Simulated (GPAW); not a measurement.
## Ti K ELNES/XANES of TiAg (P4/mmm) from DFT

How does the Ti K edge of TiAg (P4/mmm) move when the bonds are compressed or stretched?

Method: X-ray absorption from dipole matrix elements to empty bands, plane-wave PAW PBE, in GPAW 26.7.0.

Report form: the programs' logs are mostly left out.

## (1) Set-up

It takes space group P4/mmm (No. 123, tetragonal). Conventional cell: a = 2.902 Å, b = 2.902 Å, c = 4.077 Å, α = 90.00°, β = 90.00°, γ = 90.00°. Nearest to Ag lie 8 Ti at 2.89 Å and 4 Ag at 2.90 Å. Ti has 8 Ag at 2.89 Å and 4 Ti at 2.90 Å nearest. Farther neighbours are not listed.

Structure file:

```cif
data_structure
_symmetry_space_group_name_H-M 'P4/mmm'
_symmetry_Int_Tables_number 123
_cell_length_a 2.9020
_cell_length_b 2.9020
_cell_length_c 4.0770
_cell_angle_alpha 90.000
_cell_angle_beta 90.000
_cell_angle_gamma 90.000
_cell_volume 34.33
loop_
_atom_site_label
_atom_site_type_symbol
_atom_site_symmetry_multiplicity
_atom_site_Wyckoff_symbol
_atom_site_fract_x
_atom_site_fract_y
_atom_site_fract_z
_atom_site_occupancy
Ag1 Ag 1 a 0.00000 0.00000 0.00000 1
Ti1 Ti 1 d 0.50000 0.50000 0.50000 1
```

## (2) Ground state of the crystal

A plain self-consistent run shows whether there is a gap, which decides the set-up of the core-hole run.

File scf.py:

```python
import numpy as np
from ase import Atoms
from ase.parallel import parprint, paropen
from gpaw import GPAW, PW, FermiDirac, Mixer, MixerDif, setup_paths
from gpaw.test import gen
setup_paths.insert(0, '.')
gen('Ti', name='nch1s', xcname='PBE', corehole=(1, 0, 0), write_xml=True)
from gpaw.mpi import world
world.barrier()

atoms = Atoms('AgTi',
    cell=[[2.902, 0, 0],
     [0, 2.902, 0],
     [0, 0, 4.077]],
    scaled_positions=[[0, 0, 0],
     [0.5, 0.5, 0.5]],
    pbc=True)
atoms.calc = calc = GPAW(legacy_gpaw=True, mode=PW(430), xc='PBE', setups={1: 'nch1s'},
    kpts={'size': (9, 9, 6), 'gamma': True}, occupations=FermiDirac(0.05),
    charge=0, mixer=Mixer(0.1, 5, 50), maxiter=150,
    convergence={'density': 0.0001}, txt='scf.txt')
energy = atoms.get_potential_energy() + calc.get_reference_energy()
ef = calc.get_fermi_level()
out = dict(energy=energy, fermi=ef, forces=atoms.get_forces().tolist())
parprint(f'all-electron energy {energy:.4f} eV, Fermi level {ef:.4f} eV')
ev = np.array([[calc.get_eigenvalues(k, s) for k in range(len(calc.get_ibz_k_points()))] for s in range(calc.get_number_of_spins())])
out['homo'], out['lumo'], out['counts'] = ev[ev < ef].max(), ev[ev > ef].min(), sorted(set((ev < ef).sum((0, 2)).tolist()))
out['filled'] = (ev[:, 0] < ef).sum(1).tolist()
import json
with paropen('out.json', 'w') as f:
    json.dump(out, f)
```

Command:

```bash
$ OMP_NUM_THREADS=1 mpirun -n 2 gpaw python scf.py
```

Elapsed: 12 s, on 2 MPI ranks of Arm Neoverse V1, shared host; peak memory 0.17 GiB; 23 s of CPU time.

The mesh shows no gap, so the system is treated as a metal and the core electron is put at the Fermi level (neutral cell).

## (3) Reference energy of the supercell

The photon energy needs a difference of total energies, so the cell and mesh of the coming hole run are first run without a hole.

Edit scf.py of step 2 so:

```diff
@@ -10,11 +10,17 @@
 
-atoms = Atoms('AgTi',
-    cell=[[2.902, 0, 0],
-     [0, 2.902, 0],
-     [0, 0, 4.077]],
+atoms = Atoms('Ag4Ti4',
+    cell=[[2.902, 2.902, 4.077],
+     [-2.902, 2.902, -4.077],
+     [-2.902, 2.902, 4.077]],
     scaled_positions=[[0, 0, 0],
-     [0.5, 0.5, 0.5]],
+     [0.5, 0.5, 0],
+     [0, 0.5, 0.5],
+     [0.5, 0, 0.5],
+     [0.5, 0, 0],
+     [0, 0.5, 0],
+     [0.5, 0.5, 0.5],
+     [0, 0, 0.5]],
     pbc=True)
-atoms.calc = calc = GPAW(legacy_gpaw=True, mode=PW(430), xc='PBE', setups={1: 'nch1s'},
-    kpts={'size': (9, 9, 6), 'gamma': True}, occupations=FermiDirac(0.05),
+atoms.calc = calc = GPAW(legacy_gpaw=True, mode=PW(430), xc='PBE', setups={4: 'nch1s'},
+    kpts={'size': (6, 6, 6), 'gamma': True}, occupations=FermiDirac(0.1),
     charge=0, mixer=Mixer(0.1, 5, 50), maxiter=150,
```

The job ended after 4.1 min (2 MPI ranks; peak memory 0.42 GiB).

Reference energy: -671324.560 eV with the cores included.

## (4) Spectrum with XCH, Ti atom 2

The holes are 5.8 Å apart. In GPAW the data set carries the hole's charge, so charge=0 means a charged cell and charge=-1 a neutral one. The excited electron is kept in the cell, where it fills the lowest empty states and screens the hole. After the field has converged, empty bands are computed with the density fixed and the dipole matrix elements are summed.

The absorber has 8 Ag at 2.89 Å and 4 Ti at 2.90 Å (cuboctahedral, site symmetry 4/mmm).

File xas.py:

```python
import numpy as np
from ase import Atoms
from ase.parallel import parprint, paropen
from gpaw import GPAW, PW, FermiDirac, Mixer, MixerDif, setup_paths
from gpaw.test import gen
setup_paths.insert(0, '.')
gen('Ti', name='fch1s', xcname='PBE', corehole=(1, 0, 1), write_xml=True)
from gpaw.mpi import world
world.barrier()

atoms = Atoms('Ag4Ti4',
    cell=[[2.902, 2.902, 4.077],
     [-2.902, 2.902, -4.077],
     [-2.902, 2.902, 4.077]],
    scaled_positions=[[0, 0, 0],
     [0.5, 0.5, 0],
     [0, 0.5, 0.5],
     [0.5, 0, 0.5],
     [0.5, 0, 0],
     [0, 0.5, 0],
     [0.5, 0.5, 0.5],
     [0, 0, 0.5]],
    pbc=True)
atoms.calc = calc = GPAW(legacy_gpaw=True, mode=PW(430), xc='PBE', setups={4: 'fch1s'},
    kpts={'size': (6, 6, 6), 'gamma': True}, occupations=FermiDirac(0.1),
    charge=-1, mixer=Mixer(0.1, 5, 50), maxiter=150,
    convergence={'density': 0.0001}, txt='scf.txt')
energy = atoms.get_potential_energy() + calc.get_reference_energy()
ef = calc.get_fermi_level()
out = dict(energy=energy, fermi=ef, forces=atoms.get_forces().tolist())
parprint(f'all-electron energy {energy:.4f} eV, Fermi level {ef:.4f} eV')
ev = np.array([[calc.get_eigenvalues(k, s) for k in range(len(calc.get_ibz_k_points()))] for s in range(calc.get_number_of_spins())])
out['homo'], out['lumo'], out['counts'] = ev[ev < ef].max(), ev[ev > ef].min(), sorted(set((ev < ef).sum((0, 2)).tolist()))
out['filled'] = (ev[:, 0] < ef).sum(1).tolist()

from ase.units import Ha
from gpaw.xas import dipole_matrix_elements
nb = int(calc.get_number_of_electrons() / 2) + 105
top, nb = nb, nb + 8 + nb // 12
nscf = calc.fixed_density(kpts={'size': (6, 6, 6), 'gamma': True}, nbands=nb,
    convergence={'bands': top, 'eigenstates': 1e-5}, maxiter=60, txt='nscf.txt')
cell = atoms.cell.array
ops = [cell.T @ U.T @ np.linalg.inv(cell.T) for U in nscf.wfs.kd.symmetry.op_scc]
E = np.arange(-6, 34, 0.1)
fwhm = np.interp(E, [4, 25], [0.94, 3.5])
Y, X, zero, highest = 0, 0, 1e9, 1e9
for spin in range(nscf.get_number_of_spins()):
    wfs = nscf.wfs
    A = dipole_matrix_elements(wfs.setups[4])
    eps = np.zeros((wfs.kd.nibzkpts, nb))
    d = np.zeros((3, A.shape[1], wfs.kd.nibzkpts, nb), complex)
    for kpt in wfs.kpt_u:
        if kpt.s == spin and 4 in kpt.P_ani:
            eps[kpt.k] = kpt.eps_n * Ha
            d[:, :, kpt.k] = (kpt.weight * wfs.nspins / 2) ** 0.5 * np.inner(A, kpt.P_ani[4])
    world.sum(eps)
    world.sum(d)
    T = np.einsum('amkn,bmkn->abkn', d, d.conj()).real
    T = sum(np.einsum('ai,ijkn,bj->abkn', R, T, R) for R in ops) / len(ops)
    empty = eps > ef
    zero, highest = min(zero, eps[empty].min()), min(highest, eps[:, top - 1].min())
    lines = [(eps, T, empty)] if spin == 0 else lines + [(eps, T, empty)]
for eps, T, empty in lines:
    f = np.einsum('aakn->akn', T).reshape(3, -1)
    x = eps.ravel() - zero
    w = np.interp(x, E, fwhm) / 2.35482
    g = np.exp(-0.5 * ((E[:, None] - x) / w) ** 2) / (w * (2 * np.pi) ** 0.5)
    Y = Y + (f * empty.ravel()) @ g.T
    X = X + (f * ~empty.ravel()) @ g.T
out.update(E=E.round(2).tolist(), xas=Y.tolist(), xes=X.tolist(), zero=zero, valid=highest - zero, nk=len(eps), nb=nb)
for i in range(0, len(E), 10):
    parprint(f'{E[i]:7.2f}', *(f'{v:10.3e}' for v in Y[:, i]))
import json
with paropen('out.json', 'w') as f:
    json.dump(out, f)
```

Command:

```bash
$ OMP_NUM_THREADS=1 mpirun -n 2 gpaw python xas.py
```

Wall time 13 min (2 MPI ranks); peak memory 0.84 GiB; 26 min of CPU time.

The Ti K spectrum, Ti atom 2, excited-electron core hole (neutral cell) (energy from the lowest empty level; intensity scaled to a mean of 1 over the first 20 eV; polarised curves are means over the symmetry-equivalent atoms):

```csv
E (eV),isotropic,ε ⊥ c,ε ∥ c
-2.00,0.00,0.00,0.00
-1.25,0.00,0.00,0.00
-0.50,0.13,0.16,0.06
0.25,0.63,0.80,0.30
1.00,0.47,0.60,0.20
1.75,0.55,0.73,0.20
2.50,0.61,0.65,0.52
3.25,0.60,0.48,0.84
4.00,0.74,0.61,0.99
4.75,0.55,0.49,0.66
5.50,0.51,0.47,0.58
6.25,0.52,0.51,0.54
7.00,0.70,0.70,0.72
7.75,0.81,0.78,0.87
8.50,1.00,0.96,1.08
9.25,1.17,1.13,1.24
10.00,1.26,1.26,1.28
10.75,1.39,1.41,1.35
11.50,1.49,1.48,1.52
12.25,1.56,1.51,1.67
13.00,1.51,1.46,1.61
13.75,1.37,1.35,1.41
14.50,1.18,1.19,1.18
15.25,1.03,1.05,1.01
16.00,0.99,1.01,0.97
16.75,1.10,1.10,1.09
17.50,1.29,1.27,1.31
18.25,1.40,1.38,1.46
19.00,1.34,1.31,1.40
19.75,1.15,1.12,1.19
20.50,0.96,0.95,0.99
21.25,0.88,0.88,0.89
22.00,0.88,0.89,0.85
22.75,0.88,0.91,0.83
23.50,0.86,0.89,0.80
24.25,0.82,0.84,0.77
25.00,0.78,0.80,0.75
25.75,0.76,0.77,0.74
26.50,0.75,0.76,0.74
27.25,0.75,0.76,0.75
28.00,0.75,0.75,0.75
28.75,0.75,0.75,0.74
29.50,0.76,0.77,0.74
30.25,0.78,0.80,0.75
31.00,0.83,0.85,0.79
31.75,0.89,0.90,0.86
```

Main maxima below 30 eV (height): 0.4 eV (0.65), 3.9 eV (0.74), 12.3 eV (1.56) and 18.4 eV (1.41). A K edge sees empty p states. The weak features of the first eV are p character mixed into the empty d bands; the main 4p edge lies above them.

The total-energy difference is 4983.29 eV. One term is added: -22.82 eV, since the hole is spin-paired here and a spin-polarised one costs that much less in the free atom (computed apart). The photon energy is then 4960.47 eV. The tabulated edge of the element is 4966 eV. The functional leaves an error of a few eV in such absolute values.

## (5) Reference energy of the supercell

The cell changes for the next run, so it gets a reference energy of its own.

The cell differs from the one that the last finished run ended in (a 5.785 → 5.606 Å, b 5.785 → 5.606 Å, c 5.785 → 5.606 Å).

Edit scf.py of step 3 so:

```diff
@@ -11,5 +11,5 @@
 atoms = Atoms('Ag4Ti4',
-    cell=[[2.902, 2.902, 4.077],
-     [-2.902, 2.902, -4.077],
-     [-2.902, 2.902, 4.077]],
+    cell=[[2.81218922, 2.81218922, 3.95082545],
+     [-2.81218922, 2.81218922, -3.95082545],
+     [-2.81218922, 2.81218922, 3.95082545]],
     scaled_positions=[[0, 0, 0],
```

Command:

```bash
$ OMP_NUM_THREADS=1 mpirun -n 2 gpaw python scf.py
```

Elapsed: 4.2 min, on 2 MPI ranks; peak memory 0.4 GiB.

Reference energy: -671324.066 eV with the cores included.

## (6) Spectrum with XCH, Ti atom 2

Shorter bonds are expected to push antibonding states and scattering resonances up, and longer ones down; the cell is scaled to test that.

Changed against the first core-hole run: volume scale from 1 to 0.91.

Edit xas.py of step 4 so:

```diff
@@ -11,5 +11,5 @@
 atoms = Atoms('Ag4Ti4',
-    cell=[[2.902, 2.902, 4.077],
-     [-2.902, 2.902, -4.077],
-     [-2.902, 2.902, 4.077]],
+    cell=[[2.81218922, 2.81218922, 3.95082545],
+     [-2.81218922, 2.81218922, -3.95082545],
+     [-2.81218922, 2.81218922, 3.95082545]],
     scaled_positions=[[0, 0, 0],
@@ -37,5 +37,5 @@
 from gpaw.xas import dipole_matrix_elements
-nb = int(calc.get_number_of_electrons() / 2) + 105
+nb = int(calc.get_number_of_electrons() / 2) + 97
 top, nb = nb, nb + 8 + nb // 12
-nscf = calc.fixed_density(kpts={'size': (6, 6, 6), 'gamma': True}, nbands=nb,
+nscf = calc.fixed_density(kpts={'size': (7, 7, 7), 'gamma': True}, nbands=nb,
     convergence={'bands': top, 'eigenstates': 1e-5}, maxiter=60, txt='nscf.txt')
```

Command:

```bash
$ OMP_NUM_THREADS=1 mpirun -n 2 gpaw python xas.py
```

Run time: 15 min. Hardware: 2 MPI ranks; peak memory 0.95 GiB; 30 min of CPU time.

```csv
E (eV),first run,this run
-2.0,0.00,0.00
-1.0,0.01,0.01
0.0,0.50,0.61
1.0,0.47,0.52
2.0,0.58,0.60
3.0,0.59,0.63
4.0,0.74,0.72
5.0,0.54,0.65
6.0,0.48,0.48
7.0,0.70,0.57
8.0,0.86,0.76
9.0,1.12,0.98
10.0,1.26,1.20
11.0,1.43,1.36
12.0,1.55,1.48
13.0,1.51,1.57
14.0,1.31,1.51
15.0,1.08,1.29
16.0,0.99,1.06
17.0,1.16,1.00
18.0,1.38,1.17
19.0,1.34,1.37
20.0,1.08,1.33
21.0,0.90,1.07
22.0,0.88,0.85
23.0,0.88,0.81
24.0,0.83,0.84
25.0,0.78,0.84
26.0,0.76,0.80
27.0,0.75,0.79
28.0,0.75,0.79
29.0,0.75,0.79
30.0,0.77,0.76
31.0,0.83,0.74
32.0,0.91,0.75
```

This run also has another mesh (7×7×7 against 6×6×6), so the 11 % r.m.s. difference can't be laid on the changed setting alone. The highest intensity below 24 eV goes from 12.3 eV (1.56) to 13.2 eV (1.57).

The photon energy of the zero moves by -0.23 eV.

## (7) Supercell without a hole, the energy reference

The cell differs from the one that the last finished run ended in (a 5.606 → 5.726 Å, b 5.606 → 5.726 Å, c 5.606 → 5.726 Å).

Edit scf.py of step 5 so:

```diff
@@ -11,5 +11,5 @@
 atoms = Atoms('Ag4Ti4',
-    cell=[[2.81218922, 2.81218922, 3.95082545],
-     [-2.81218922, 2.81218922, -3.95082545],
-     [-2.81218922, 2.81218922, 3.95082545]],
+    cell=[[2.87268486, 2.87268486, 4.03581537],
+     [-2.87268486, 2.87268486, -4.03581537],
+     [-2.87268486, 2.87268486, 4.03581537]],
     scaled_positions=[[0, 0, 0],
```

Command:

```bash
$ OMP_NUM_THREADS=1 mpirun -n 2 gpaw python scf.py
```

Run time: 4.5 min. Hardware: 2 MPI ranks; peak memory 0.42 GiB; 9 min of CPU time.

Reference energy: -671324.505 eV with the cores included.

## (8) Spectrum with XCH, Ti atom 2

Changed against the first core-hole run: volume scale from 1 to 0.97.

Edit xas.py of step 6 so:

```diff
@@ -11,5 +11,5 @@
 atoms = Atoms('Ag4Ti4',
-    cell=[[2.81218922, 2.81218922, 3.95082545],
-     [-2.81218922, 2.81218922, -3.95082545],
-     [-2.81218922, 2.81218922, 3.95082545]],
+    cell=[[2.87268486, 2.87268486, 4.03581537],
+     [-2.87268486, 2.87268486, -4.03581537],
+     [-2.87268486, 2.87268486, 4.03581537]],
     scaled_positions=[[0, 0, 0],
@@ -37,5 +37,5 @@
 from gpaw.xas import dipole_matrix_elements
-nb = int(calc.get_number_of_electrons() / 2) + 97
+nb = int(calc.get_number_of_electrons() / 2) + 102
 top, nb = nb, nb + 8 + nb // 12
-nscf = calc.fixed_density(kpts={'size': (7, 7, 7), 'gamma': True}, nbands=nb,
+nscf = calc.fixed_density(kpts={'size': (6, 6, 6), 'gamma': True}, nbands=nb,
     convergence={'bands': top, 'eigenstates': 1e-5}, maxiter=60, txt='nscf.txt')
```

Command:

```bash
$ OMP_NUM_THREADS=1 mpirun -n 2 gpaw python xas.py
```

Elapsed: 13 min, on 2 MPI ranks; peak memory 0.82 GiB; 26 min of CPU time.

```csv
E (eV),first run,this run
-2.0,0.00,0.00
-1.0,0.01,0.01
0.0,0.50,0.55
1.0,0.47,0.48
2.0,0.58,0.58
3.0,0.59,0.61
4.0,0.74,0.75
5.0,0.54,0.55
6.0,0.48,0.47
7.0,0.70,0.66
8.0,0.86,0.83
9.0,1.12,1.08
10.0,1.26,1.25
11.0,1.43,1.40
12.0,1.55,1.53
13.0,1.51,1.55
14.0,1.31,1.38
15.0,1.08,1.13
16.0,0.99,0.99
17.0,1.16,1.09
18.0,1.38,1.33
19.0,1.34,1.39
20.0,1.08,1.16
21.0,0.90,0.92
22.0,0.88,0.86
23.0,0.88,0.87
24.0,0.83,0.85
25.0,0.78,0.80
26.0,0.76,0.77
27.0,0.75,0.76
28.0,0.75,0.76
29.0,0.75,0.75
30.0,0.77,0.75
31.0,0.83,0.78
32.0,0.91,0.85
```

The scaled spectrum changes by 4 % r.m.s. The highest intensity below 24 eV goes from 12.3 eV (1.56) to 12.6 eV (1.56).

The photon energy of the zero moves by -0.07 eV.

## (9) Supercell without a hole, the energy reference

The cell differs from the one that the last finished run ended in (a 5.726 → 5.842 Å, b 5.726 → 5.842 Å, c 5.726 → 5.842 Å).

Edit scf.py of step 7 so:

```diff
@@ -11,5 +11,5 @@
 atoms = Atoms('Ag4Ti4',
-    cell=[[2.87268486, 2.87268486, 4.03581537],
-     [-2.87268486, 2.87268486, -4.03581537],
-     [-2.87268486, 2.87268486, 4.03581537]],
+    cell=[[2.93073454, 2.93073454, 4.11736896],
+     [-2.93073454, 2.93073454, -4.11736896],
+     [-2.93073454, 2.93073454, 4.11736896]],
     scaled_positions=[[0, 0, 0],
```

Command:

```bash
$ OMP_NUM_THREADS=1 mpirun -n 2 gpaw python scf.py
```

Run time: 4 min. Hardware: 2 MPI ranks; peak memory 0.41 GiB.

Reference energy: -671324.528 eV with the cores included.

(Continued in part 2 of 2.)

[Logs are printed without paths, hosts, clocks, repeated set-up lines and the standing remarks that a program may print on its own settings, such as how far it seeks lower states.]

[Hosts, paths, dates, database ids (printed as entryN), source tags and the programs' standing remarks are cut or masked in the printed files.]

[Lists of maxima count a maximum above −3 eV only where it reaches 4 % of the highest in the window and stands out from its surroundings by 2 % of it (1.5 % where it reaches 55 %); shoulders and weaker maxima are passed over, and of the rest the first, up to two pre-edge ones and the few strongest are named.]
